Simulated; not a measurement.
Entries from a set of simulations; values are calculated unless marked as measured.

**Lattice dynamics of La2O3 (P-3m1)**

It takes space group P-3m1 (No. 164, trigonal). Conventional cell: a = 3.941 Å, b = 3.941 Å, c = 6.188 Å, α = 90.00°, β = 90.00°, γ = 120.00°. Nearest to La lie 7 O at 2.37 to 2.74 Å. Nearest to O lie 4 La at 2.37 to 2.46 Å. Nearest to O lie 6 La at 2.74 Å. Farther neighbours and most contacts between anions are not listed.

```yaml
method: DFT PBE, scalar-relativistic, plane waves, PAW; PAW set soft_1
program: unnamed code
settings_of_one_run: cutoff 420 eV, 6×6×4 k-mesh, fixed occupations, PAW set soft 1
cost: 3 runs, 2.4 min in all on 4 threads of Arm Neoverse N1, shared host (the runs of this entry)
notes: Spin-orbit coupling is left out, which can matter for the heavy elements here. With the macroscopic field of the longitudinal modes the top of the zone-centre spectrum lies at 537 cm⁻¹, against 426 cm⁻¹ without it. These are harmonic frequencies at zero temperature: anharmonic shifts, linewidths and thermal expansion are left out.
space_group_after_relaxation_within_0p01_a: P-3m1
volume_per_atom: 16.6 Å³
gap_on_the_k_mesh: 3.83 eV
highest_optical_mode_at_the_zone_centre_no_lo_to_term: 426 cm⁻¹
top_of_the_zone_centre_spectrum_with_the_field: 537 cm⁻¹
lowest_optical_zone_centre_mode: 97.5 cm⁻¹
mean_high_frequency_dielectric_constant: 4.77
mean_static_dielectric_constant: 30.7
largest_born_charge_third_of_the_trace: 4.08 e
imaginary_modes_at_gamma_the_only_wavevector_solved: none
```

The structure is stable against zone-centre distortions, since no mode there is imaginary; other wavevectors were not solved, so zone-boundary instabilities are untested. Without the field, the optical modes at Γ span 97 to 426 cm⁻¹.

[Logs are printed without paths, hosts, clocks, repeated set-up lines and the standing remarks that a program may print on its own settings, such as how far it seeks lower states.]

[Hosts, paths, dates, database ids (printed as entryN), source tags and the programs' standing remarks are cut or masked in the printed files.]
